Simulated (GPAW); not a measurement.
## Local fields in the dielectric function of H6PbCBr3N (Pm)

Aim: the dielectric function of H6PbCBr3N (Pm), with and without local fields.

Main program and level: GPAW 26.7.0; LDA and many-body steps on it, plane waves.

## 1. The structure

Symmetry: Pm, No. 6, monoclinic system. The conventional cell has a = 6.039 Å, b = 6.060 Å, c = 6.128 Å, α = 90.00°, β = 90.07°, γ = 90.00°. Nearest to H lie 1 N at 1.04 Å. H has 1 N at 1.04 Å nearest. Nearest to H lie 1 C at 1.09 Å. Nearest to H lie 1 C at 1.10 Å. Nearest to Pb lie 6 Br at 2.98 to 3.11 Å. Nearest to C lie 3 H at 1.09 to 1.10 Å and 1 N at 1.49 Å. Farther neighbours and most contacts between anions are not listed.

Coordinates:

```xyz
12
Lattice="6.0385 0.0000 0.0000 0.0000 6.0597 0.0000 -0.0077 0.0000 6.1282" Properties=species:S:1:pos:R:3 pbc="T T T"
H     1.3105    5.2241    5.9332
H     1.0720    0.0000    1.2173
H     4.9819    5.1625    0.3776
H     5.2433    0.0000    4.9743
H     4.9819    0.8972    0.3776
H     1.3105    0.8356    5.9332
Pb    2.8662    3.0298    2.9292
C     5.4108    0.0000    6.0578
Br    2.5893    3.0298    5.9612
Br    2.6219    0.0000    3.1420
Br    5.8331    3.0298    2.7009
N     0.8488    0.0000    0.1990
```

The cell and positions are those that the Materials Project relaxed with its own functionals (PBE, PBE+U or r2SCAN), kept fixed. Spin-orbit coupling is left out unless a step names it.

## 2. Empty states on the mesh, 4×4×4 mesh, 298 bands

This step: GPAW 26.7.0; DFT, LDA, plane waves, PAW.

The sums over transitions need many empty states on a uniform mesh; this step solves for them.

File run.py:

```python
import json
import numpy as np
from gpaw.mpi import world
from gpaw import GPAW

calc = GPAW('gs.gpw').fixed_density(kpts={'size': (4, 4, 4), 'gamma': True},
    nbands=347,
    convergence={'bands': 298},
    txt='nscf.txt')
calc.write('full.gpw', mode='all')
res = {}
kpts = calc.get_ibz_k_points()
res['kpts'] = kpts
res['eigenvalues'] = [calc.get_eigenvalues(kpt=k) for k in range(len(kpts))]
res['n_electrons'] = calc.get_number_of_electrons()

if world.rank == 0:
    with open('result.json', 'w') as f:
        json.dump(res, f, default=lambda x: x.tolist())
```

Command:

```console
$ mpirun -n 4 gpaw python run.py
```

Numbers of over 12 decimals in the logs are rounded to 6 here.

The program printed:

```text
Diagonalizing LCAO Hamiltonian
Converting LCAO to pw mode
convergence criteria:
- Maximum integral of absolute [eigenst]ate change: 4e-08 eV^2 / valence electron
maximum number of iterations: 100

SCF iterations
|iter     |     time |      energy | eigst |  dens |
|iter:   1|  |             | +4.38 |       |
|iter:   2|  |             | +3.18 |       |
|iter:   3|  |             | +2.09 |       |
[...]
|iter:  16|  |             | -6.64 |       |
|iter:  17|  |             | -7.05 |       |
|iter:  18|  |             | -7.41c|       |
SCF steps: 18
  __  _  _
 | _ |_)|_||  |
 |__||  | ||/\| - 26.7.0

Input parameters:
  mode=PW(ecut=600.0),
  convergence={'bands': 298},
  gpts=array([35, 35, 35]),
  kpts=MonkhorstPack(size=(4, 4, 4), gamma=True),
  maxiter=100,
  nbands=347,
  occupations=Occupations(name='fermi-dirac', width=0.001, fixmagmom=False),
  parallel={},
  xc=XC(name='LDA')
# Writing to full.gpw (mode='all')
  [... matrices ...]

timing:  # [seconds]
  Total: 0.348  # ━━━━━━━━━━━━━━━━━━━━━━━━━━━━━━━━━━━━━━━━━━━━━━━━━━━━━━━━━━━
```

The job ended after 18 min (4 MPI ranks of Arm Neoverse V1, shared host; peak memory 2.8 GiB).

This step gave:

| Property | Result |
| --- | --- |
| gap | 1.898 eV |
| k of the valence top | 0.5, 0.5, 0.5 |
| k of the conduction bottom | 0.5, 0.5, 0.5 |
| least direct gap | 1.898 eV |
| k points computed | 30 |
| lowest point of the top converged band, above the valence top | 61.9555 eV |

On this mesh the gap is 1.898 eV.

## 3. RPA response

The response function is computed on a frequency grid, with local fields up to the given cutoff.

This step: linear response, RPA, on LDA, plane waves, PAW.

File run.py:

```python
import json
import numpy as np
from gpaw.mpi import world
from gpaw.response.df import DielectricFunction

df = DielectricFunction('full.gpw',
    ecut=50,
    nbands=298,
    eta=0.2,
    frequencies={'type': 'nonlinear', 'domega0': 0.05, 'omega2': 10.0},
    intraband=False,
    txt='df.txt')
res = {'optical': {}, 'eels': []}
for d in 'xyz':
    y0, y = df.get_dielectric_function(direction=d, xc='RPA', filename=None)
    res['optical'][d] = [y0.real, y0.imag, y.real, y.imag]
res['w'] = df.get_frequencies()
for q_c in [[0.25, 0, 0], [0.5, 0, 0], [0.75, 0, 0], [1.25, 0, 0]]:
    res['eels'].append(df.get_eels_spectrum(q_c=q_c, xc='RPA', filename=None))

if world.rank == 0:
    with open('result.json', 'w') as f:
        json.dump(res, f, default=lambda x: x.tolist())
```

Command:

```console
$ mpirun -n 4 gpaw python run.py
```

The program printed:

```text
Using integrator: PointIntegrator
NonLinearFrequencyDescriptor(from 0.000 to 83.949 eV, 376 points)
Nonperiodic BCs:  [False False False]
Using integrator: PointIntegrator
NonLinearFrequencyDescriptor(from 0.000 to 83.949 eV, 376 points)
Nonperiodic BCs:  [False False False]

Calculating chi0 body with:
    Ground state adapter containing:
    Number of spins: 1
    Number of kpoints: 64
    Number of irreducible kpoints: 30
    Number of completely occupied states: 25
    Number of partially occupied states: 25
    Occupied states memory: 16.355515 M / cpu

    Linear response parametrization:
    q_c: [0.0, 0.0, 0.0]
    Number of frequency points: 376
    Planewave cutoff: 50.0
    Number of bands: 298
    Number of planewaves: 179
    Broadening (eta): 0.2
    comm.size: 4
    kncomm.size: 4
    blockcomm.size: 1

    Memory estimate of potentially large arrays:
        chi0_wGG: 183.828979 M / cpu
Integrating chi0 body.

Symmetries of q_c:
    Direct symmetries (Uq -> q): 2
    Indirect symmetries (TUq -> q): 2
In total 4 allowed symmetries.

  [... matrices ...]
30 groups of equivalent kpoints. 53.125% reduction.

Integral kind: spectral function

Calculating chi0 optical extensions with:
    Ground state adapter containing:
    Number of spins: 1
    Number of kpoints: 64
    Number of irreducible kpoints: 30
    Number of completely occupied states: 25
    Number of partially occupied states: 25
    Occupied states memory: 16.355515 M / cpu

    Linear response parametrization:
    Number of frequency points: 376
    Planewave cutoff: 50.0
    Number of bands: 298
    Number of planewaves: 179
    Broadening (eta): 0.2
Integrating chi0 head and wings.

Symmetries of q_c:
    Direct symmetries (Uq -> q): 2
    Indirect symmetries (TUq -> q): 2
In total 4 allowed symmetries.

  [... matrices ...]
30 groups of equivalent kpoints. 53.125% reduction.

Integral kind: spectral function wings

Calculating chi0 body with:
    Ground state adapter containing:
    Number of spins: 1
    Number of kpoints: 64
    Number of irreducible kpoints: 30
    Number of completely occupied states: 25
    Number of partially occupied states: 25
    Occupied states memory: 16.355515 M / cpu

    Linear response parametrization:
    q_c: [0.25, 0.0, 0.0]
    Number of frequency points: 376
    Planewave cutoff: 50.0
    Number of bands: 298
    Number of planewaves: 179
    Broadening (eta): 0.2
    comm.size: 4
    kncomm.size: 4
    blockcomm.size: 1

    Memory estimate of potentially large arrays:
        chi0_wGG: 183.828979 M / cpu
Integrating chi0 body.

Symmetries of q_c:
    Direct symmetries (Uq -> q): 2
    Indirect symmetries (TUq -> q): 0
In total 2 allowed symmetries.

  [... matrices ...]
48 groups of equivalent kpoints. 25.0% reduction.

Integral kind: spectral function

[... 3 further calls ...]
```

Elapsed: 5.5 min, on 4 MPI ranks; peak memory 3.9 GiB; 22 min of CPU time.

Numbers from this step:

- ε at zero frequency: 4.890
- the same without local fields: 5.495

The static value is 4.89.

The ε₂ has structure finer than the step of the table below, so its rows give means over 2 eV, whole bins alone (the curve runs from 0 to 39.8 eV). Peaks (eV: height): xx, no local fields 3.0: 8.83, 8.2: 2.81; xx, local fields 3.0: 8.41; yy, no local fields 3.4: 6.84, 7.2: 2.87; yy, local fields 3.4: 6.35; zz, no local fields 3.6: 6.06, 9.8: 2.71.

RPA, broadening 0.2 eV. Table of ε₂ by photon energy; means over each step:

```tsv
photon energy (eV)	xx, no local fields	xx, local fields	yy, no local fields	yy, local fields	zz, no local fields	zz, local fields
2	3.46	3.06	2.05	1.81	1.91	1.69
4	3.79	3.67	4.19	3.93	3.98	3.72
6	1.81	1.48	2.17	1.73	2.03	1.64
8	2.65	1.70	2.69	1.85	2.51	1.65
10	2.20	1.62	2.41	1.76	2.43	1.69
12	1.87	1.39	1.55	1.29	1.70	1.34
14	1.39	1.03	1.26	0.874	1.36	0.994
16	1.14	0.841	1.05	0.740	1.06	0.756
18	0.665	0.685	0.733	0.655	0.699	0.657
20	0.513	0.600	0.533	0.569	0.538	0.579
22	0.322	0.479	0.368	0.461	0.367	0.471
24	0.210	0.324	0.243	0.354	0.244	0.350
26	0.177	0.294	0.183	0.307	0.185	0.313
28	0.135	0.246	0.142	0.244	0.142	0.247
30	0.114	0.189	0.122	0.200	0.122	0.205
32	0.0989	0.156	0.102	0.166	0.105	0.172
34	0.0909	0.132	0.0929	0.138	0.0913	0.142
36	0.0804	0.110	0.0824	0.120	0.0815	0.118
38	0.0742	0.0947	0.0726	0.102	0.0724	0.100
```

The loss function has structure finer than the step of the table below, so its rows give means over 2 eV, whole bins alone (the curve runs from 0 to 39.8 eV). Peaks (eV: height): xx 5.4: 0.440, 14.6: 0.826, 17.2: 0.902, 22.0: 0.956; yy 4.2: 0.441, 5.4: 0.415, 14.4: 0.838, 20.6: 0.847; zz 5.4: 0.403, 14.8: 0.863, 19.0: 0.814, 20.6: 0.859.

Optical limit, local fields. The loss function by energy loss; means over each step:

```tsv
energy loss (eV)	xx	yy	zz
2	0.0379	0.0395	0.0394
4	0.316	0.251	0.256
6	0.371	0.329	0.341
8	0.304	0.342	0.332
10	0.465	0.443	0.434
12	0.530	0.654	0.573
14	0.771	0.816	0.775
16	0.732	0.759	0.760
18	0.839	0.742	0.763
20	0.825	0.791	0.777
22	0.906	0.784	0.796
24	0.690	0.654	0.649
26	0.550	0.562	0.565
28	0.478	0.458	0.460
30	0.361	0.360	0.369
32	0.278	0.290	0.299
34	0.223	0.229	0.237
36	0.177	0.189	0.189
38	0.146	0.156	0.153
```

The -Im 1/eps(q) has structure finer than the step of the table below, so its rows give means over 2 eV, whole bins alone (the curve runs from 0 to 39.8 eV). Peaks (eV: height): q = 0.260 1/A 5.8: 0.430, 14.0: 0.784, 22.0: 0.895; q = 0.520 1/A 22.2: 0.869; q = 0.780 1/A 22.2: 0.902; q = 1.301 1/A 23.0: 0.700.

RPA, local fields; q along the first reciprocal vector. Table of -Im 1/eps(q) by energy loss; means over each step:

```tsv
energy loss (eV)	q = 0.260 1/A	q = 0.520 1/A	q = 0.780 1/A	q = 1.301 1/A
2	0.0157	0.00826	0.00611	0.00317
4	0.105	0.0622	0.0541	0.0240
6	0.344	0.145	0.0924	0.0496
8	0.290	0.284	0.187	0.0951
10	0.430	0.344	0.266	0.146
12	0.517	0.448	0.374	0.187
14	0.724	0.650	0.449	0.246
16	0.700	0.659	0.541	0.257
18	0.817	0.790	0.725	0.352
20	0.777	0.795	0.757	0.444
22	0.851	0.833	0.834	0.604
24	0.654	0.672	0.689	0.636
26	0.529	0.537	0.553	0.606
28	0.460	0.458	0.465	0.518
30	0.352	0.351	0.362	0.435
32	0.276	0.283	0.298	0.366
34	0.225	0.234	0.247	0.299
36	0.183	0.191	0.206	0.254
38	0.158	0.169	0.186	0.228
```

## 4. ALDA response

This step: linear response, ALDA, on LDA, plane waves, PAW.

run.py: that of step 3 with these lines changed.

```diff
@@ -14,7 +14,7 @@
 for d in 'xyz':
-    y0, y = df.get_dielectric_function(direction=d, xc='RPA', filename=None)
+    y0, y = df.get_dielectric_function(direction=d, xc='ALDA', filename=None)
     res['optical'][d] = [y0.real, y0.imag, y.real, y.imag]
 res['w'] = df.get_frequencies()
-for q_c in [[0.25, 0, 0], [0.5, 0, 0], [0.75, 0, 0], [1.25, 0, 0]]:
-    res['eels'].append(df.get_eels_spectrum(q_c=q_c, xc='RPA', filename=None))
+for q_c in [[0.75, 0, 0]]:
+    res['eels'].append(df.get_eels_spectrum(q_c=q_c, xc='ALDA', filename=None))
```

Command:

```console
$ mpirun -n 4 gpaw python run.py
```

The program printed:

```text
Using integrator: PointIntegrator
NonLinearFrequencyDescriptor(from 0.000 to 83.949 eV, 376 points)
Nonperiodic BCs:  [False False False]
Using integrator: PointIntegrator
NonLinearFrequencyDescriptor(from 0.000 to 83.949 eV, 376 points)
Nonperiodic BCs:  [False False False]

Calculating chi0 body with:
    Ground state adapter containing:
    Number of spins: 1
    Number of kpoints: 64
    Number of irreducible kpoints: 30
    Number of completely occupied states: 25
    Number of partially occupied states: 25
    Occupied states memory: 16.355515 M / cpu

    Linear response parametrization:
    q_c: [0.0, 0.0, 0.0]
    Number of frequency points: 376
    Planewave cutoff: 50.0
    Number of bands: 298
    Number of planewaves: 179
    Broadening (eta): 0.2
    comm.size: 4
    kncomm.size: 4
    blockcomm.size: 1

    Memory estimate of potentially large arrays:
        chi0_wGG: 183.828979 M / cpu
Integrating chi0 body.

Symmetries of q_c:
    Direct symmetries (Uq -> q): 2
    Indirect symmetries (TUq -> q): 2
In total 4 allowed symmetries.

  [... matrices ...]
30 groups of equivalent kpoints. 53.125% reduction.

Integral kind: spectral function

Calculating chi0 optical extensions with:
    Ground state adapter containing:
    Number of spins: 1
    Number of kpoints: 64
    Number of irreducible kpoints: 30
    Number of completely occupied states: 25
    Number of partially occupied states: 25
    Occupied states memory: 16.355515 M / cpu

    Linear response parametrization:
    Number of frequency points: 376
    Planewave cutoff: 50.0
    Number of bands: 298
    Number of planewaves: 179
    Broadening (eta): 0.2
Integrating chi0 head and wings.

Symmetries of q_c:
    Direct symmetries (Uq -> q): 2
    Indirect symmetries (TUq -> q): 2
[...]
In total: 0.999887 of the surface norm square could be covered on average

[...]
[... further lines of this kind ...]
[...]
(1,-1)  0.00000000  0.00000000  yes
      (2,-2)  0.00000000  0.00000000  yes
[... further lines of this kind ...]
[...]
Calculating ALDA kernel
Calculating f(G)
    Calculating PAW corrections

[...]
Calculating ALDA kernel
Calculating f(G)
    Calculating PAW corrections

[...]
[... matrices ...]

Calculating chi0 body with:
    Ground state adapter containing:
    Number of spins: 1
    Number of kpoints: 64
    Number of irreducible kpoints: 30
    Number of completely occupied states: 25
    Number of partially occupied states: 25
    Occupied states memory: 16.355515 M / cpu

    Linear response parametrization:
    q_c: [0.75, 0.0, 0.0]
    Number of frequency points: 376
    Planewave cutoff: 50.0
    Number of bands: 298
    Number of planewaves: 179
    Broadening (eta): 0.2
    comm.size: 4
    kncomm.size: 4
    blockcomm.size: 1

    Memory estimate of potentially large arrays:
        chi0_wGG: 183.828979 M / cpu
Integrating chi0 body.

Symmetries of q_c:
    Direct symmetries (Uq -> q): 2
    Indirect symmetries (TUq -> q): 0
In total 2 allowed symmetries.

  [... matrices ...]
48 groups of equivalent kpoints. 25.0% reduction.

Integral kind: spectral function

Calculating ALDA kernel
Calculating f(G)
    Calculating PAW corrections

[...]
RSHE of atom 2
      (l,m)   max weight  avg weight  included
      In total: 0.999887 of the surface norm square is covered on average
      In total: 0.999887 of the surface norm square could be covered on average

    RSHE of atom 3
      (l,m)   max weight  avg weight  included
      In total: 0.999885 of the surface norm square is covered on average
      In total: 0.999885 of the surface norm square could be covered on average

[... further lines of this kind ...]
[... further lines of this kind ...]
[... further lines of this kind ...]
[... further lines of this kind ...]
```

Elapsed: 3 min, on 4 MPI ranks; peak memory 4 GiB; 12 min of CPU time.

This step gave:

| Item | Value |
| --- | --- |
| ε at zero frequency | 5.173 |
| the same without local fields | 5.495 |

The static value is 5.17.

## 5. RPA response, local-field cutoff (4×4×4 mesh, 298 bands, screening to 5 eV, broadening 0.2 eV)

This step: linear response, RPA, on LDA, plane waves, PAW.

run.py: that of step 4 with these lines changed.

```diff
@@ -6,3 +6,3 @@
 df = DielectricFunction('full.gpw',
-    ecut=50,
+    ecut=5,
     nbands=298,
@@ -14,3 +14,3 @@
 for d in 'xyz':
-    y0, y = df.get_dielectric_function(direction=d, xc='ALDA', filename=None)
+    y0, y = df.get_dielectric_function(direction=d, xc='RPA', filename=None)
     res['optical'][d] = [y0.real, y0.imag, y.real, y.imag]
@@ -18,3 +18,3 @@
 for q_c in [[0.75, 0, 0]]:
-    res['eels'].append(df.get_eels_spectrum(q_c=q_c, xc='ALDA', filename=None))
+    res['eels'].append(df.get_eels_spectrum(q_c=q_c, xc='RPA', filename=None))
```

Command:

```console
$ mpirun -n 4 gpaw python run.py
```

The program printed:

```text
Using integrator: PointIntegrator
NonLinearFrequencyDescriptor(from 0.000 to 83.949 eV, 376 points)
Nonperiodic BCs:  [False False False]
Using integrator: PointIntegrator
NonLinearFrequencyDescriptor(from 0.000 to 83.949 eV, 376 points)
Nonperiodic BCs:  [False False False]

Calculating chi0 body with:
    Ground state adapter containing:
    Number of spins: 1
    Number of kpoints: 64
    Number of irreducible kpoints: 30
    Number of completely occupied states: 25
    Number of partially occupied states: 25
    Occupied states memory: 16.355515 M / cpu

    Linear response parametrization:
    q_c: [0.0, 0.0, 0.0]
    Number of frequency points: 376
    Planewave cutoff: 5.0
    Number of bands: 298
    Number of planewaves: 7
    Broadening (eta): 0.2
    comm.size: 4
    kncomm.size: 4
    blockcomm.size: 1

    Memory estimate of potentially large arrays:
        chi0_wGG: 0.281128 M / cpu
Integrating chi0 body.

Symmetries of q_c:
    Direct symmetries (Uq -> q): 2
    Indirect symmetries (TUq -> q): 2
In total 4 allowed symmetries.

  [... matrices ...]
30 groups of equivalent kpoints. 53.125% reduction.

Integral kind: spectral function

Calculating chi0 optical extensions with:
    Ground state adapter containing:
    Number of spins: 1
    Number of kpoints: 64
    Number of irreducible kpoints: 30
    Number of completely occupied states: 25
    Number of partially occupied states: 25
    Occupied states memory: 16.355515 M / cpu

    Linear response parametrization:
    Number of frequency points: 376
    Planewave cutoff: 5.0
    Number of bands: 298
    Number of planewaves: 7
    Broadening (eta): 0.2
Integrating chi0 head and wings.

Symmetries of q_c:
    Direct symmetries (Uq -> q): 2
    Indirect symmetries (TUq -> q): 2
In total 4 allowed symmetries.

  [... matrices ...]
30 groups of equivalent kpoints. 53.125% reduction.

Integral kind: spectral function wings

Calculating chi0 body with:
    Ground state adapter containing:
    Number of spins: 1
    Number of kpoints: 64
    Number of irreducible kpoints: 30
    Number of completely occupied states: 25
    Number of partially occupied states: 25
    Occupied states memory: 16.355515 M / cpu

    Linear response parametrization:
    q_c: [0.75, 0.0, 0.0]
    Number of frequency points: 376
    Planewave cutoff: 5.0
    Number of bands: 298
    Number of planewaves: 6
    Broadening (eta): 0.2
    comm.size: 4
    kncomm.size: 4
    blockcomm.size: 1

    Memory estimate of potentially large arrays:
        chi0_wGG: 0.20654296875 M / cpu
Integrating chi0 body.

Symmetries of q_c:
    Direct symmetries (Uq -> q): 2
    Indirect symmetries (TUq -> q): 0
In total 2 allowed symmetries.

  [... matrices ...]
48 groups of equivalent kpoints. 25.0% reduction.

Integral kind: spectral function
```

Wall time 2.5 min (4 MPI ranks); peak memory 2.5 GiB.

This step gave:

| Property | Result |
| --- | --- |
| ε at zero frequency | 5.461 |
| the same without local fields | 5.495 |

The static value is 5.46.

(Continued in part 2 of 2.)

[Paths, hosts, dates, memory and timing lines, banners, echoed tables and standing remarks are left out of the program output.]

[Logs are printed without paths, hosts, clocks, repeated set-up lines and the standing remarks that a program may print on its own settings, such as how far it seeks lower states.]

[Runs of the session that timed out or met a known fault of the program may be left out.]

[Hosts, paths, dates, database ids (printed as entryN), source tags and the programs' standing remarks are cut or masked in the printed files.]
